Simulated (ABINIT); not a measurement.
# Si3NiP4 (I-42m): G0W0 with ABINIT, start to end, part 3 of 3

Wanted: ground state, empty states, screening and self-energy for Si3NiP4 (I-42m).

ABINIT 10.8.3; LDA and many-body steps on it, plane waves. Known limits of the many-body steps: not at the basis limit; no spin polarisation; d states lean on the start.

So far. Step 3 (Bands along the symmetry lines): The gap is 0.300 eV, −0.001 eV from the run before at this level. Step 4 (Empty states on the mesh, 4×4×4 mesh, 88 bands): On this mesh the gap is 0.300 eV.

**5. Screening, 4×4×4 mesh, 80 bands, screening to 81.6 eV**

The RPA dielectric matrix is built and inverted for each q.

This step: RPA screening on LDA, plane waves, norm-conserving pseudopotentials.

Input file run.abi:

```
acell 3*1.0 Angstrom
rprim 
  -2.579900000000 2.579900000000 5.175000000000
  2.579900000000 -2.579900000000 5.175000000000
  2.579900000000 2.579900000000 -5.175000000000
ntypat 3
znucl 14 28 15
natom 8
typat 1 1 1 2 3 3 3 3
xred 
  0.500000000000 0.500000000000 0.000000000000
  0.250000000000 0.750000000000 0.500000000000
  0.750000000000 0.250000000000 0.500000000000
  0.000000000000 0.000000000000 0.000000000000
  0.638600000000 0.124200000000 0.000000000000
  0.875800000000 0.875800000000 0.514400000000
  0.124200000000 0.638600000000 0.000000000000
  0.361400000000 0.361400000000 0.485600000000
pp_dirpath "pseudos"
pseudos "Si.upf, Ni.upf, P.upf"
ecut 45
ngkpt 4 4 4
nshiftk 1
shiftk 0 0 0
kptopt 1
chksymbreak 0
istwfk *1
occopt 1
irdwfk 1
optdriver 3
nband 80
ecuteps 3
inclvkb 2
awtr 1
symchi 1
indata_prefix "in"
outdata_prefix "out"
tmpdata_prefix "tmp"
```

Run with:

```
$ OMP_NUM_THREADS=1 mpirun -n 4 abinit run.abi > log
```

Numbers of over 12 decimals in the logs are rounded to 6 here.

The log of the run:

```text
.Version 10.8.3 of ABINIT. v10.8.2 released Aug 2026.

 Symmetries : space group I-4 2 m (#121); Bravais tI (body-center tetrag.)
[... echo of the input left out ...]
== DATASET  1 ==================================================================
-   mpi_nproc: 4, omp_nthreads: 1 (-1 if OMP is not activated)

--- !DatasetInfo
iteration_state: {dtset: 1, }
dimensions: {natom: 8, nkpt: 13, mband: 80, nsppol: 1, nspinor: 1, nspden: 1, mpw: 13432, }
cutoff_energies: {ecut:  45.0, pawecutdg:  -1.0, }
electrons: {nelect:   5.00000000E+01, charge:   0.00000000E+00, occopt:   1.00000000E+00, tsmear:   1.00000000E-02, }

 SCREENING: Calculation of the susceptibility and dielectric matrices

 Based on a program developped by R.W. Godby, V. Olevano, G. Onida, and L. Reining.
 Incorporated in ABINIT by V. Olevano, G.-M. Rignanese, and M. Torrent.
.Using double precision arithmetic ; gwpc =  8

[... cell and pseudopotentials left out ...]
--------------------------------------------------------------------------------

 ==== K-mesh for the wavefunctions ====
 Number of points in the irreducible wedge :    13
[... list of points left out ...]
 Together with  8 symmetry operations and time-reversal symmetry
 yields    64 points in the full Brillouin Zone.

 ==== Q-mesh for the screening function ====
 Number of points in the irreducible wedge :    13
[... list of points left out ...]
 Together with  8 symmetry operations and time-reversal symmetry
 yields    64 points in the full Brillouin Zone.

 setmesh: FFT mesh size selected  =    72x   72x   72
          total number of points  =       373248

 vcoul_init : cutoff-mode = AUXILIARY_FUNCTION
 q-points for optical limit:   1
     1)      0.000010    0.000020    0.000030

- screening: taking advantage of time-reversal symmetry
- Maximum band index for partially occupied states nbvw = 25
- Remaining bands to be divided among processors   nbcw = 55
- Number of bands treated by each node ~13

 Number of electrons calculated from density =   50.0000; Expected =   50.0000
 average of density, n =  0.053777
 r_s =    1.6435
 omega_plasma =   22.3694 [eV]

 calculating chi0 at frequencies [eV] :
  1    0.000000E+00    0.000000E+00
  2    0.000000E+00    2.236940E+01

--------------------------------------------------------------------------------
  q-point number  1        q = ( 0.000000, 0.000000, 0.000000) [r.l.u.]
--------------------------------------------------------------------------------
[... chi0 elements left out ...]
 For q-point:  0.000010 0.000020 0.000030
  dielectric constant =  18.8679
  dielectric constant without local fields =  20.1289

  Average fulfillment of the sum rule on Im[epsilon] for q-point    1 :     41.03  [%]
[... wings left out ...]
  q-point number  2        q = ( 0.250000, 0.000000, 0.000000) [r.l.u.]
--------------------------------------------------------------------------------
[... chi0 elements left out ...]
  Average fulfillment of the sum rule on Im[epsilon] for q-point    2 :     53.01  [%]

 [... 11 further q-points ...]
```

The job ended after 20 min (4 MPI ranks of Arm Neoverse V1, shared host; peak memory 13 GiB; 80 min of CPU time).

This step gave:

```
ε∞ with local fields, on this mesh, along the program's q direction : 18.87
the same without local fields                                       : 20.13
plasma frequency                                                    : 22.37 eV
plane waves in the screening matrix                                 : 235
```

Local fields lower ε∞ by 6 %.

**6. Self-energy, 4×4×4 mesh, 80 bands, screening to 81.6 eV**

The self-energy is evaluated for the states that the input lists, and the levels follow from it, in one-shot runs by the linearised quasiparticle equation.

This step: G0W0 on LDA, plane waves, norm-conserving pseudopotentials.

run.abi: that of step 5 with these lines changed.

```diff
@@ -29,8 +29,17 @@
 irdwfk 1
-optdriver 3
+optdriver 4
 nband 80
+gwcalctyp 0
+ecutsigx 45
+symsigma 1
+nkptgw 2
+kptgw 
+  0.0000000000 0.0000000000 0.0000000000
+  0.5000000000 0.5000000000 0.5000000000
+bdgw 
+  24 27
+  23 28
 ecuteps 3
-inclvkb 2
-awtr 1
-symchi 1
+irdscr 1
+ppmodel 1
 indata_prefix "in"
@@ -38 +47,2 @@
 tmpdata_prefix "tmp"
+gwmem 00
```

Run with:

```
$ OMP_NUM_THREADS=2 mpirun -n 2 abinit run.abi > log
```

The log of the run:

```text
.Version 10.8.3 of ABINIT. v10.8.2 released Aug 2026.

 Symmetries : space group I-4 2 m (#121); Bravais tI (body-center tetrag.)
[... echo of the input left out ...]
== DATASET  1 ==================================================================
-   mpi_nproc: 2, omp_nthreads: 2 (-1 if OMP is not activated)

--- !DatasetInfo
iteration_state: {dtset: 1, }
dimensions: {natom: 8, nkpt: 13, mband: 80, nsppol: 1, nspinor: 1, nspden: 1, mpw: 13432, }
cutoff_energies: {ecut:  45.0, pawecutdg:  -1.0, }
electrons: {nelect:   5.00000000E+01, charge:   0.00000000E+00, occopt:   1.00000000E+00, tsmear:   1.00000000E-02, }

 SIGMA: Calculation of the GW corrections

 Based on a program developped by R.W. Godby, V. Olevano, G. Onida, and L. Reining.
 Incorporated in ABINIT by V. Olevano, G.-M. Rignanese, and M. Torrent.
.Using double precision arithmetic ; gwpc =  8

[... cell and pseudopotentials left out ...]
--------------------------------------------------------------------------------

 ==== K-mesh for the wavefunctions ====
 Number of points in the irreducible wedge :    13
[... list of points left out ...]
 Together with  8 symmetry operations and time-reversal symmetry
 yields    64 points in the full Brillouin Zone.

 ==== Q-mesh for screening function ====
 Number of points in the irreducible wedge :    13
[... list of points left out ...]
 Together with  8 symmetry operations and time-reversal symmetry
 yields    64 points in the full Brillouin Zone.

 vcoul_init : cutoff-mode = AUXILIARY_FUNCTION
 q-points for optical limit:   1
     1)      0.000010    0.000020    0.000030
 setmesh: FFT mesh size selected  =   180x  180x  180
          total number of points  =      5832000

 Number of electrons calculated from density =   50.0000; Expected =   50.0000
 average of density, n =  0.053777
 r_s =    1.6435
 omega_plasma =   22.3694 [eV]

 === KS Band Gaps ===
  >>>> For spin  1
   Minimum direct gap =   0.5017 [eV], located at k-point      :   0.0000  0.0000  0.0000
   Fundamental gap    =   0.3001 [eV], Top of valence bands at :   0.0000  0.0000  0.0000
                                       Bottom of conduction at :   0.5000  0.5000  0.5000
 SIGMA fundamental parameters:
 PLASMON POLE MODEL  1
 number of plane-waves for SigmaX                13385
 number of plane-waves for SigmaC and W            235
 number of plane-waves for wavefunctions         13385
 number of bands                                    80
 number of independent spin polarizations            1
 number of spinorial components                      1
 number of k-points in IBZ                          13
 number of q-points in IBZ                          13
 number of symmetry operations                       8
 number of k-points in BZ                           64
 number of q-points in BZ                           64
 number of frequencies for dSigma/dE                 9
 frequency step for dSigma/dE [eV]                0.25
 number of omega for Sigma on real axis              0
 max omega for Sigma on real axis  [eV]           0.00
 zcut for avoiding poles [eV]                     0.10

 EPSILON^-1 parameters (SCR file):
 dimension of the eps^-1 matrix on file            235
 dimension of the eps^-1 matrix used               235
 number of plane-waves for wavefunctions         13385
 number of bands                                    80
 number of q-points in IBZ                          13
 number of frequencies                               2
 number of real frequencies                          1
 number of imag frequencies                          1

 matrix elements of self-energy operator (all in [eV])

 Perturbative Calculation

--- !SelfEnergy_ee
iteration_state: {dtset: 1, }
kpoint     : [   0.000,    0.000,    0.000, ]
spin       : 1
KS_gap     :    0.502
QP_gap     :    0.749
Delta_QP_KS:    0.247
data: !SigmaeeData |
     Band     E0 <VxcDFT>   SigX SigC(E0)      Z dSigC/dE  Sig(E)    E-E0       E
       24   6.644 -18.206 -20.663   3.067   0.745  -0.341 -17.751   0.455   7.099
       25   6.644 -18.206 -20.663   3.067   0.745  -0.341 -17.751   0.455   7.099
       26   7.145 -17.476 -15.715  -0.826   0.751  -0.331 -16.774   0.702   7.848
       27   7.334 -13.684 -10.256  -2.402   0.772  -0.295 -12.891   0.793   8.127

--- !SelfEnergy_ee
iteration_state: {dtset: 1, }
kpoint     : [   0.500,    0.500,    0.500, ]
spin       : 1
KS_gap     :    1.233
QP_gap     :    1.373
Delta_QP_KS:    0.140
data: !SigmaeeData |
     Band     E0 <VxcDFT>   SigX SigC(E0)      Z dSigC/dE  Sig(E)    E-E0       E
       23   5.625 -16.236 -18.862   3.198   0.744  -0.344 -15.811   0.425   6.051
       24   5.625 -16.236 -18.862   3.198   0.744  -0.344 -15.811   0.425   6.051
       25   5.711 -22.760 -26.884   4.937   0.705  -0.419 -22.187   0.573   6.283
       26   6.944 -11.434  -7.691  -2.833   0.783  -0.278 -10.722   0.713   7.656
       27   7.037 -15.802 -13.232  -1.610   0.759  -0.317 -15.073   0.728   7.765
       28   7.037 -15.802 -13.232  -1.610   0.759  -0.317 -15.073   0.728   7.765

== END DATASET(S) ==============================================================
================================================================================

 -outvars: echo values of variables after computation  --------
           etotal      0.0000000000E+00
            nband          80
             nkpt          13
          spgroup         121
 [... the other variables as echoed above ...]

 Calculation completed.
```

Run time: 7.7 min. Hardware: 2 MPI ranks; peak memory 5.3 GiB.

Numbers from this step:

- G0W0 gap on the points computed: 0.5570 eV
- starting gap on the mesh: 0.3001 eV
- k of the valence top: 0, 0, 0
- k of the conduction bottom: 0.5, 0.5, 0.5
- Z at the valence top: 0.745
- Z at the conduction bottom: 0.783
- least direct G0W0 gap on the computed points: 0.7490 eV

The gap on the mesh goes from 0.30 eV to 0.56 eV, a correction of +0.26 eV.

Limits: finite bands, cutoff and mesh; no spin polarisation; d states lean on the start. v1 is the top filled band, c1 the lowest empty one. The levels before and after the correction (eV, zero at the valence-band top of each column):

|  | conduction bottom | valence top |
| --- | --- | --- |
| Kohn-Sham | 0.30 | 0.00 |
| G0W0 | 0.56 | 0.00 |

|  | level | energy (eV) |
| --- | --- | --- |
| Kohn-Sham | Γ v2-v1 | 0.000 |
| Kohn-Sham | Γ c1 | 0.502 |
| Kohn-Sham | Γ c2 | 0.690 |
| Kohn-Sham | (0.5 0.5 0.5) v3-v2 | -1.019 |
| Kohn-Sham | (0.5 0.5 0.5) v1 | -0.933 |
| Kohn-Sham | (0.5 0.5 0.5) c1 | 0.300 |
| Kohn-Sham | (0.5 0.5 0.5) c2-c3 | 0.393 |
| G0W0 | Γ v2-v1 | 0.000 |
| G0W0 | Γ c1 | 0.749 |
| G0W0 | Γ c2 | 1.028 |
| G0W0 | (0.5 0.5 0.5) v3-v2 | -1.048 |
| G0W0 | (0.5 0.5 0.5) v1 | -0.816 |
| G0W0 | (0.5 0.5 0.5) c1 | 0.557 |
| G0W0 | (0.5 0.5 0.5) c2-c3 | 0.666 |

**7. Where the time went**

Times are wall times on the hardware named with each run, good to a factor of about two.

| step | time | share | memory (GiB) |
| --- | --- | --- | --- |
| ground state | 4.2 min | 11 % | 0.74 |
| bands along the symmetry lines | 3.5 min | 9 % | 0.68 |
| empty states on the mesh | 3.4 min | 9 % | 0.69 |
| screening | 20 min | 52 % | 13 |
| self-energy | 7.7 min | 20 % | 5.3 |

**8. What came out**

```
LDA gap              : 0.30 eV, indirect
G0W0 gap on the mesh : 0.56 eV
GW settings          : 4×4×4 mesh, 80 bands, screening to 81.6 eV, Godby-Needs plasmon pole
known limits         : not at the basis limit; no spin polarisation; d states lean on the start
```

G0W0 moves the gap on the mesh from 0.30 eV to 0.56 eV (+0.26 eV), with Z of 0.74 and 0.78 at the edges. Local fields lower the RPA ε∞ on this mesh from 20.13 to 18.87. Only 2 of the mesh's irreducible points were corrected, so a valley elsewhere could overtake. The dearest step here is «screening». Bands and cutoff are finite, so the gap is not at the basis limit. The miss can reach some tenths of an eV and take either sign; the mesh is an error of its own. In the G0W0 run levels were corrected at 2 k points alone, so a gap called «on the mesh» is the least over those, and an edge elsewhere would be missed. The runs have no spin polarisation. For a closed low-spin shell that is the natural state; where a d or f shell is open it is a constraint, and the gap is then not the crystal's own. With d states at the gap, one-shot GW leans hard on its start.

[Paths, hosts, dates, memory and timing lines, banners, echoed tables and standing remarks are left out of the program output.]

[Logs are printed without paths, hosts, clocks, repeated set-up lines and the standing remarks that a program may print on its own settings, such as how far it seeks lower states.]

[Runs of the session that timed out or met a known fault of the program may be left out.]

[Hosts, paths, dates, database ids (printed as entryN), source tags and the programs' standing remarks are cut or masked in the printed files.]

[G0W0 gaps are taken among the corrected bands and points alone; a level outside them can change the order at an edge.]

[Where the unnamed code stands beside ABINIT at settings called matched, ABINIT's density can come from a denser mesh and the files from another edition; pairs whose starting gaps differed by over 0.03 eV were left out, so agreement reads better than it is.]
